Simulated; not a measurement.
**SnSe2 (P-3m1): phonons up a ladder of methods**

Wanted: the same phonon run on SnSe2 (P-3m1) at several levels of theory.

Main program and level: unnamed code; DFT PBEsol, scalar-relativistic, plane waves, PAW, in the first sound run; inputs show where later runs differ.

**Measured values to reproduce.**

“Unusual pressure-induced periodic lattice distortion in SnSe2” (2018, arxiv:1807.04993) reports for SnSe2, H1 hexagonal (CdI2-type, 1T), by Raman in diamond anvil cell, 488 nm excitation (commercial single crystal, neon medium, low pressure (value not stated), 300 K): Raman mode (Eg, approximate position in the low-pressure spectrum) about 120 cm⁻¹ [Rounded position in the low-pressure spectrum; exact pressure not stated, may not be …]; Raman mode (A1g, approximate position in the low-pressure spectrum) about 190 cm⁻¹ [Rounded position in the low-pressure spectrum; exact pressure not stated, may not be …].

Most raw output is cut from this account.

In doubt: the program warns that the response may not be converged on this k-mesh (step 5), which bears on the force constants and all frequencies.

## (1) Set-up

It takes space group P-3m1 (No. 164, trigonal). Conventional cell: a = 3.811 Å, b = 3.811 Å, c = 6.136 Å, α = 90.00°, β = 90.00°, γ = 120.00°. Nearest to Sn lie 6 Se at 2.68 Å. Nearest to Se lie 3 Sn at 2.68 Å. Farther neighbours and most contacts between anions are not listed.

## (2) Bringing the structure to rest, k-mesh 9×9×4

The cell and atoms are relaxed, since residual forces and stress would shift the frequencies.

Input file input.yaml:

```yaml
crystal:
  lattice:
    - [3.811, 0.0, 0.0]
    - [-1.9055, 3.3004228138, 0.0]
    - [0.0, 0.0, 6.136]
  atoms:
    - { symbol: Sn, position: [0.0, 0.0, 0.0] }
    - { symbol: Se, position: [0.3333333333, 0.6666666667, 0.249] }
    - { symbol: Se, position: [0.6666666667, 0.3333333333, 0.751] }
kpoints:
  mp_grid: { grid: [9, 9, 4] }
hamiltonian:
  xc: pbesol
scf:
  occupations: { method: gaussian, width: 0.02 }
output:
  forces: true
  stress: true
  eigenvalues: true
  write_density: true
  write_potential: true
  elf: true
  volumetric_format: npy
relax:
  adjacent_minimum: "off"
  f_tol: 0.005
  max_steps: 80
  cell: { stress_tol: 0.05 }
```

Run with:

```bash
$ dft run input.yaml --threads 4 --pin off --max-ram 16384MiB --backend cpu --events-out ev --progress --plain --runs-dir out
```

Elapsed: 8.6 s, on 4 threads of Arm Neoverse V1, shared host; peak memory 0.45 GiB.

Relaxation path:

| step | energy less that of the first step (eV) | largest force component (eV/Å) | pressure (GPa) | volume (Å³) |
| --- | --- | --- | --- | --- |
| 1 | 0.0000 | 0.6035 | 2.50 | 77.18 |
| 2 | 0.1334 | 1.0822 | -2.98 | 76.25 |
| 3 | -0.0356 | 0.0796 | -0.33 | 77.46 |
| 4 | -0.0363 | 0.0002 | 0.00 | 77.57 |
| 5* | -0.0364 | 0.0001 | -0.01 | 77.57 |

Relaxation steps marked * repeat the geometry before them on a plane-wave basis chosen anew for their cell, so energy and pressure can jump there. Relaxation step 2 was tried and not accepted.

The run keeps the 12 symmetry operations that it works with, so distortions that break them were not tested.

| conventional cell, symmetrised | before | after | change |
| --- | --- | --- | --- |
| a (Å) | 3.811 | 3.819 | +0.2 % |
| b (Å) | 3.811 | 3.819 | +0.2 % |
| c (Å) | 6.136 | 6.141 | +0.1 % |
| volume (Å³/atom) | 25.73 | 25.86 | +0.5 % |

The atoms that moved most (Å, as changes of fractional coordinates times the final cell):

| atom | dx | dy | dz | length |
| --- | --- | --- | --- | --- |
| Se3 | 0.000 | 0.000 | -0.057 | 0.057 |
| Se2 | 0.000 | 0.000 | 0.057 | 0.057 |

Final coordinates:

```xyz
3
Lattice="3.8192 0.0000 0.0000 -1.9096 3.3075 0.0000 0.0000 0.0000 6.1409" Properties=species:S:1:pos:R:3 pbc="T T T"
Sn    0.0000    0.0000    0.0000
Se    0.0000    2.2050    1.5862
Se    1.9096    1.1025    4.5547
```

Numbers from this step:

```yaml
pressure: -0.007198 GPa
gap_on_the_k_mesh: 0.5986 eV
volume_per_atom: 25.86 Å³
direct_gap_on_mesh: 0.9729 eV
```

ELF in the ac plane at fractional y = 0.000, with atoms of Sn within 0.2 Å of it. It is the smooth field of the valence electrons, not physical close to the nuclei.

Values, 22 rows by 14 columns, each cell a mean:
```
0.01 0.03 0.16 0.27 0.26 0.25 0.19 0.17 0.21 0.26 0.26 0.26 0.11 0.02
0.08 0.13 0.24 0.27 0.30 0.34 0.32 0.30 0.32 0.33 0.29 0.27 0.21 0.12
0.25 0.26 0.27 0.30 0.40 0.48 0.50 0.50 0.50 0.46 0.37 0.29 0.27 0.26
0.25 0.25 0.28 0.37 0.50 0.60 0.62 0.62 0.62 0.57 0.47 0.34 0.26 0.25
0.21 0.22 0.28 0.40 0.55 0.65 0.67 0.67 0.67 0.62 0.51 0.35 0.25 0.22
0.12 0.13 0.21 0.36 0.55 0.66 0.70 0.71 0.69 0.64 0.50 0.31 0.17 0.13
0.06 0.07 0.14 0.31 0.52 0.66 0.70 0.71 0.70 0.62 0.46 0.25 0.11 0.07
0.03 0.04 0.09 0.23 0.43 0.60 0.66 0.68 0.65 0.55 0.37 0.18 0.06 0.03
0.01 0.02 0.05 0.13 0.27 0.41 0.48 0.51 0.47 0.37 0.23 0.10 0.04 0.02
0.01 0.01 0.03 0.06 0.11 0.16 0.20 0.21 0.19 0.14 0.09 0.05 0.02 0.01
0.01 0.01 0.02 0.03 0.04 0.06 0.07 0.07 0.07 0.05 0.04 0.02 0.01 0.01
0.01 0.01 0.02 0.04 0.07 0.10 0.12 0.13 0.12 0.09 0.06 0.03 0.02 0.01
0.01 0.02 0.04 0.11 0.22 0.34 0.41 0.43 0.40 0.30 0.19 0.09 0.03 0.02
0.02 0.03 0.08 0.20 0.40 0.56 0.63 0.65 0.62 0.52 0.34 0.16 0.06 0.03
0.04 0.06 0.13 0.29 0.50 0.65 0.70 0.71 0.69 0.61 0.44 0.23 0.09 0.05
0.10 0.12 0.19 0.35 0.54 0.67 0.70 0.71 0.70 0.64 0.49 0.30 0.16 0.11
0.19 0.20 0.26 0.39 0.55 0.66 0.68 0.69 0.68 0.63 0.51 0.34 0.23 0.19
0.24 0.25 0.28 0.38 0.52 0.61 0.64 0.64 0.63 0.59 0.48 0.35 0.26 0.24
0.27 0.27 0.27 0.32 0.44 0.52 0.54 0.55 0.54 0.50 0.40 0.30 0.27 0.27
0.14 0.18 0.26 0.28 0.33 0.38 0.37 0.37 0.38 0.37 0.31 0.27 0.24 0.17
0.01 0.04 0.18 0.27 0.27 0.26 0.22 0.19 0.23 0.27 0.27 0.26 0.13 0.03
0.00 0.01 0.13 0.27 0.25 0.22 0.16 0.13 0.17 0.24 0.26 0.24 0.07 0.01
```
Columns run along a (3.8 Å), rows up along c (6.1 Å). Atoms in or near the plane, at fractional coordinates: Sn at (0.00, 0.00).

Valence density in the ac plane at fractional y = 0.000, with atoms of Sn within 0.2 Å of it. It is the smooth field of the valence electrons, not physical close to the nuclei.

Ten steps, logarithmic in the rise over the least value, from '_' (0 e/Å³) to '@' (15 e/Å³), each cell a mean:
```
@@%%**==::..........::==##%%
##**++--::..........::--++##
====--::::..........::::--==
::::::....::::::::::....::::
..........::::::::::........
____......::::::::::....____
______......::::::....______
________............________
____________......__________
____________________________
____________________________
____________________________
____________......__________
__________..........________
________....::::::....______
______....::::::::......____
..........::::::::::........
::::......::::::::::......::
==--::::::..........::::----
****==--::..........::--++**
@@%%**--::..........::==**%%
@@@@**==::..........::++##@@
```
Columns run along a (3.8 Å), rows up along c (6.1 Å). Atoms in or near the plane, at fractional coordinates: Sn at (0.00, 0.00).

Electrostatic potential energy in the ac plane at fractional y = 0.000, with atoms of Sn within 0.2 Å of it. With pseudopotentials it is smooth inside the atoms' cores, unlike the true potential.

Ten even steps from '0' (-10 eV) to '9' (25 eV), each cell a mean:
```
99203555542059
63013555543014
00134555554200
22345554555432
44555544455554
55555544455555
66665544455666
66666555556666
66666665666666
66666666666666
66666666666666
66666666666666
66666666666666
66666555556666
66665554555666
55555544455555
55555544455555
23445544555443
00134555554310
31014555553102
98103555542049
99302455541069
```
Columns run along a (3.8 Å; values clipped at the 3rd and 97th percentile), rows up along c (6.1 Å). Atoms in or near the plane, at fractional coordinates: Sn at (0.00, 0.00).

In this step the volume went from 25.73 to 25.86 Å³/atom.

## (3) Bringing the structure to rest, k-mesh 9×9×6

The relaxation is repeated from its end, on the mesh and smearing that suit the cell and gap now reached.

input.yaml, the sections that differ from step 2:

```yaml
crystal:
  lattice:
    - [3.8191757802, 0.0, 0.0]
    - [-1.9095878901, 3.3075032472, 0.0]
    - [0.0, 0.0, 6.1409008998]
  atoms:
    - { symbol: Sn, position: [0.0, 0.0, 0.0] }
    - { symbol: Se, position: [0.3333333333, 0.6666666667, 0.2583078385] }
    - { symbol: Se, position: [0.6666666667, 0.3333333333, 0.7416921615] }
kpoints:
  mp_grid: { grid: [9, 9, 6] }
output:
  forces: true
  stress: true
  eigenvalues: true
# hamiltonian, scf, relax: as in step 2
```

It took 4.8 s on 4 threads; peak memory 0.46 GiB.

Little changed from the start: no atom moved by 0.005 Å and no cell edge by 0.1 %.

This step gave:

| Property | Result |
| --- | --- |
| pressure | -0.002885 GPa |
| gap on the k-mesh | 0.4804 eV |
| direct gap on mesh | 0.9730 eV |

In this step the volume went from 25.86 to 25.86 Å³/atom.

## (4) Relaxing to small forces for the phonons

Phonons need a cell at rest on their own settings, so the relaxation is repeated with tight tolerances on forces and stress, using the mesh and the filling of the phonon run that follows.

Edit input.yaml of step 3 so:

```diff
@@ -14,3 +14,3 @@
 scf:
-  occupations: { method: gaussian, width: 0.02 }
+  occupations: { method: fixed }
 output:
@@ -21,4 +21,4 @@
   adjacent_minimum: "off"
-  f_tol: 0.005
-  max_steps: 80
-  cell: { stress_tol: 0.05 }
+  f_tol: 0.001
+  max_steps: 60
+  cell: { stress_tol: 0.01 }
```

It took 9.5 s on 4 threads; peak memory 0.46 GiB; 36 s of CPU time.

Step by step:

| step | energy less that of the first step (eV) | largest force component (eV/Å) | pressure (GPa) | volume (Å³) |
| --- | --- | --- | --- | --- |
| 1 | 0.0000 | 0.0042 | 0.00 | 77.57 |
| 2 | 0.0000 | 0.0099 | 0.02 | 77.67 |
| 3 | 0.0000 | 0.0029 | 0.01 | 77.67 |
| 4 | 0.0000 | 0.0004 | 0.00 | 77.71 |
| 5* | 0.0000 | 0.0004 | 0.00 | 77.71 |

Relaxation steps marked * repeat the geometry before them on a plane-wave basis chosen anew for their cell, so energy and pressure can jump there.

Forces are held to the 12 operations that the run works with; a distortion that breaks them can't arise in this run.

| conventional cell, symmetrised | before | after | change |
| --- | --- | --- | --- |
| a (Å) | 3.819 | 3.818 | -0.0 % |
| b (Å) | 3.819 | 3.818 | -0.0 % |
| c (Å) | 6.141 | 6.155 | +0.2 % |
| volume (Å³/atom) | 25.86 | 25.90 | +0.2 % |

The relaxed structure:

```
Sn Se
1.0
     3.81820    0.00000    0.00000
    -1.90910    3.30665    0.00000
     0.00000    0.00000    6.15528
Sn Se
1 2
Direct
  0.00000 0.00000 0.00000
  0.33333 0.66667 0.25772
  0.66667 0.33333 0.74228
```

This step gave:

```yaml
pressure: 0.001772 GPa
gap_on_the_k_mesh: 0.4938 eV
volume_per_atom: 25.90 Å³
direct_gap_on_mesh: 0.9935 eV
```

The largest force component left is 0.44 meV/Å and the pressure is 0.002 GPa, within the tolerances set. The cell now holds 25.90 Å³/atom.

## (5) Phonons at this level, cutoff 420 eV, k-mesh 9×9×6

Phonons at the base level, against which the other rungs are read.

Input file input.yaml:

```yaml
crystal:
  lattice:
    - [3.8181958362, 0.0, 0.0]
    - [-1.9090979181, 3.3066545908, 0.0]
    - [0.0, 0.0, 6.1552750655]
  atoms:
    - { symbol: Sn, position: [0.0, 0.0, 0.0] }
    - { symbol: Se, position: [0.3333333333, 0.6666666667, 0.2577151128] }
    - { symbol: Se, position: [0.6666666667, 0.3333333333, 0.7422848872] }
kpoints:
  mp_grid: { grid: [9, 9, 6] }
hamiltonian:
  xc: pbesol
scf:
  occupations: { method: fixed }
output:
  eigenvalues: true
phonons:
  method: dfpt
  dielectric: true
  rigid_motions: translations
  raman: true
```

Wall time 25 min (4 threads); peak memory 4.6 GiB; 1.7 h of CPU time.

Numbers from this step:

* sum-rule residual before enforcement: 1.69e-4 eV/Å²
* miss of the charge sum rule: 0.09323 e
* estimated error of the dielectric tensor: 0.1341
* estimated error of the Born charges: 0.1128 e
* point group: -3m
* highest optical mode at the zone centre (no LO-TO term): 244.0 cm⁻¹
* lowest optical zone-centre mode: 118.5 cm⁻¹
* mean high-frequency dielectric constant: 12.21
* largest Born charge (third of the trace): 4.144 e
* mean static dielectric constant: 20.35
* top of the zone-centre spectrum with the field: 251.7 cm⁻¹

Without the LO-TO term. Patterns of degenerate modes are one choice out of their space. The modes at Γ (shares of kinetic energy by element, %):

| mode | frequency (cm⁻¹) | symmetry | Sn % | Se % |
| --- | --- | --- | --- | --- |
| 1 | 0.0 | acoustic | 43 | 57 |
| 2 | 0.0 | acoustic | 43 | 57 |
| 3 | 0.0 | acoustic | 43 | 57 |
| 4 | 118.5 | Eg | 0 | 100 |
| 5 | 118.5 | Eg | 0 | 100 |
| 6 | 144.1 | Eu | 57 | 43 |
| 7 | 144.1 | Eu | 57 | 43 |
| 8 | 180.0 | A1g | 0 | 100 |
| 9 | 244.0 | A2u | 57 | 43 |

Displacements in mode 4 (118.5 cm⁻¹), the largest set to 1:
```
Sn1  0.00  0.00  0.00
Se2  1.00  0.12  0.00
Se3 -1.00 -0.12  0.00
```

Displacements in mode 8 (180.0 cm⁻¹), the largest set to 1:
```
Sn1  0.00  0.00  0.00
Se2  0.00  0.00 -1.00
Se3  0.00  0.00  1.00
```

Optical modes at the zone centre, without and with the macroscopic field of the longitudinal modes; each column is sorted by frequency, so a row need not hold one and the same mode. Modes with and without the field, by row:

| rank among optical modes | no field (cm⁻¹) | q along (1, 0, 0) (cm⁻¹) | q along (0, 0, 1) (cm⁻¹) |
| --- | --- | --- | --- |
| 1 | 118.5 | 118.5 | 118.5 |
| 2 | 118.5 | 118.5 | 118.5 |
| 3 | 144.1 | 144.1 | 144.1 |
| 4 | 144.1 | 180 | 144.1 |
| 5 | 180 | 200.8 | 180 |
| 6 | 244 | 244 | 251.7 |

High-frequency dielectric tensor, which the program warns is not settled by the k meshes in reach. Tensor:

|  | x | y | z |
| --- | --- | --- | --- |
| x | 12.57 | 0 | 0 |
| y | 0 | 12.57 | 0 |
| z | 0 | 0 | 11.48 |

Born charge (rows field, columns displacement) (e), principal values of the symmetric part by kind of site:

| atom | atoms with these values | low | middle | high | mean |
| --- | --- | --- | --- | --- | --- |
| Sn1 | 1 | 2.17 | 5.13 | 5.13 | 4.14 |
| Se2 | 2 | -2.57 | -2.57 | -1.09 | -2.07 |

In full for Sn1:

```
5.13 0.00 0.00
0.00 5.13 0.00
0.00 0.00 2.17
```

Transverse modes. Infrared lines, with heights relative to the strongest:

| position (cm⁻¹) | label | relative intensity |
| --- | --- | --- |
| 118 | Eg | 0.0 |
| 144 | Eu | 100 |
| 180 | A1g | 0.0 |
| 244 | A2u | 9.0 |

Activity x (w_L - w)^4 (n + 1)/w, 532 nm, 300 K; the log calls the Raman tensors unconverged in the k mesh, so the heights are rough; the tensors are static ones, while 532 nm light lies above the computed direct gap, where resonance would change the heights; modes without the macroscopic field alone. Raman lines, with heights relative to the strongest:

| position (cm⁻¹) | label | relative intensity |
| --- | --- | --- |
| 118 | Eg | 3.0 |
| 144 | Eu | 0.0 |
| 180 | A1g | 100 |
| 244 | A2u | 0.0 |

Acoustic zeros apart, the lowest mode solved is real, 118 cm⁻¹.

The log warns of the k mesh: “the force constants stand on the 9×9×6 k-mesh, whose period is 9.42 times the interband length at k = (0.0000, 0.0000, 0.0000), direct gap 0.994 eV, under 14: take them and everything formed from them as unconverged”.

## (6) Relaxation at the next level, cutoff 420 eV, k-mesh 9×9×6

LDA is the simplest rung. It overbinds, so a smaller cell is to be expected. The cell is relaxed at this level first, starting from the base cell; the level goes from PBEsol, PAW to LDA, PAW.

This step: DFT LDA, scalar-relativistic, plane waves, PAW.

input.yaml, the sections that differ from step 5:

```yaml
hamiltonian:
  xc: lda
output:
  forces: true
  stress: true
  eigenvalues: true
relax:
  adjacent_minimum: "off"
  f_tol: 0.001
  max_steps: 60
  cell: { stress_tol: 0.01 }
# crystal, kpoints, scf: as in step 5
# phonons: removed
```

The job ended after 16 s (4 threads; peak memory 0.46 GiB; 61 s of CPU time).

The steps of the relaxation:

| step | energy less that of the first step (eV) | largest force component (eV/Å) | pressure (GPa) | volume (Å³) |
| --- | --- | --- | --- | --- |
| 1 | 0.0000 | 0.1042 | -1.63 | 77.71 |
| 2 | -0.0082 | 0.0287 | 1.34 | 72.70 |
| 3 | -0.0170 | 0.0763 | 0.18 | 74.39 |
| 4 | -0.0185 | 0.0015 | -0.05 | 74.04 |
| 5 | -0.0187 | 0.0170 | 0.06 | 73.82 |
| 6 | -0.0187 | 0.0006 | 0.00 | 73.75 |
| 7 | -0.0188 | 0.0000 | 0.00 | 73.73 |
| 8* | -0.0178 | 0.0007 | 0.00 | 73.73 |

Relaxation steps marked * repeat the geometry before them on a plane-wave basis chosen anew for their cell, so energy and pressure can jump there.

The run keeps the 12 symmetry operations that it works with, so distortions that break them were not tested.

| conventional cell, symmetrised | before | after | change |
| --- | --- | --- | --- |
| a (Å) | 3.818 | 3.800 | -0.5 % |
| b (Å) | 3.818 | 3.800 | -0.5 % |
| c (Å) | 6.155 | 5.895 | -4.2 % |
| volume (Å³/atom) | 25.90 | 24.58 | -5.1 % |

The atoms that moved most (Å, as changes of fractional coordinates times the final cell):

| atom | dx | dy | dz | length |
| --- | --- | --- | --- | --- |
| Se2 | 0.000 | 0.000 | 0.057 | 0.057 |
| Se3 | 0.000 | 0.000 | -0.057 | 0.057 |

Final coordinates:

```xyz
3
Lattice="3.8005 0.0000 0.0000 -1.9002 3.2913 0.0000 0.0000 0.0000 5.8947" Properties=species:S:1:pos:R:3 pbc="T T T"
Sn    0.0000    0.0000    0.0000
Se    0.0000    2.1942    1.5766
Se    1.9002    1.0971    4.3181
```

This step gave:

- pressure: -0.002138 GPa
- gap on the k-mesh: 0.2074 eV
- volume per atom: 24.58 Å³
- direct gap on mesh: 0.6826 eV

The volume is 24.58 Å³/atom, -5.1 % against the base level.

The cell shrank by 5.1 % in volume. From the first step to the last the energy fell by 0.018 eV, across changes of basis, and the largest move was 0.06 Å (Se2 and 1 other atom alike).

## (7) Phonons at this level, cutoff 420 eV, k-mesh 9×9×6 (run 2)

Phonons at this level's own cell.

input.yaml, the sections that differ from step 6:

```yaml
crystal:
  lattice:
    - [3.8004744821, 0.0, 0.0]
    - [-1.900237241, 3.2913074479, 0.0]
    - [0.0, 0.0, 5.8946725634]
  atoms:
    - { symbol: Sn, position: [0.0, 0.0, 0.0] }
    - { symbol: Se, position: [0.3333333333, 0.6666666667, 0.2674615615] }
    - { symbol: Se, position: [0.6666666667, 0.3333333333, 0.7325384385] }
output:
  eigenvalues: true
phonons:
  method: dfpt
# kpoints, hamiltonian, scf: as in step 6
# relax: removed
```

The job ended after 36 s (4 threads; peak memory 1.2 GiB).

The highest optical mode at the zone centre (no LO-TO term) is 242.0 cm⁻¹, -2.0 cm⁻¹ against the base run, at a volume -5.1 % from the base. Acoustic zeros apart, the lowest mode solved is real, 127 cm⁻¹.

(Part 1 of 2 ends here.)

[Logs are printed without paths, hosts, clocks, repeated set-up lines and the standing remarks that a program may print on its own settings, such as how far it seeks lower states.]

[Hosts, paths, dates, database ids (printed as entryN), source tags and the programs' standing remarks are cut or masked in the printed files.]
